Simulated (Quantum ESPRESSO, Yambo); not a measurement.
CsI (Pm-3m), treated twice.

```
Cs I
1.0
     4.56670    0.00000    0.00000
     0.00000    4.56670    0.00000
     0.00000    0.00000    4.56670
Cs I
1 1
Direct
  0.00000 0.00000 0.00000
  0.50000 0.50000 0.50000
```

The cell and positions come from the Crystallography Open Database and are kept as given unless a step says otherwise. Spin-orbit coupling is left out unless a run names it.

The first (Yambo, G0W0 on PBE, norm-conserving files, 4×4×4 mesh, 82 bands, screening to 88.4 eV, Godby-Needs plasmon pole) moved the gap on the mesh from 3.89 eV to 5.52 eV.

**Question.** What gap does the second give (Yambo, evGW on PBE, norm-conserving files, 4×4×4 mesh, 82 bands, screening to 88.4 eV, Godby-Needs plasmon pole, carried to self-consistency)?

6.23 eV, that is +0.71 eV from the first. Updating W too weakens the screening and widens the gap further.

The many-body steps are scalar-relativistic: spin-orbit coupling is not in them.

Measured cost of this study's runs, whether or not they are used above (PBE, CsI, 2 atoms, k-mesh 4×4×4, cutoff 76 Ry), all on 4 MPI ranks of Arm Neoverse V2, shared host:

| program | run | bands | runs | wall time |
| --- | --- | --- | --- | --- |
| Quantum ESPRESSO's pw.x | SCF | – | 1 | 6.2 s |
| Quantum ESPRESSO's pw.x | states at fixed density | 82 | 1 | 16 s |

Each time is that of one step. Some steps read the files of earlier runs, which need not all be listed here.

[Paths, hosts, dates, memory and timing lines, banners, echoed tables and standing remarks are left out of the program output.]

[Logs are printed without paths, hosts, clocks, repeated set-up lines and the standing remarks that a program may print on its own settings, such as how far it seeks lower states.]

[Runs of the session that timed out or met a known fault of the program may be left out.]

[Hosts, paths, dates, database ids (printed as entryN), source tags and the programs' standing remarks are cut or masked in the printed files.]

[This study's Quantum ESPRESSO runs used version 7.5.]
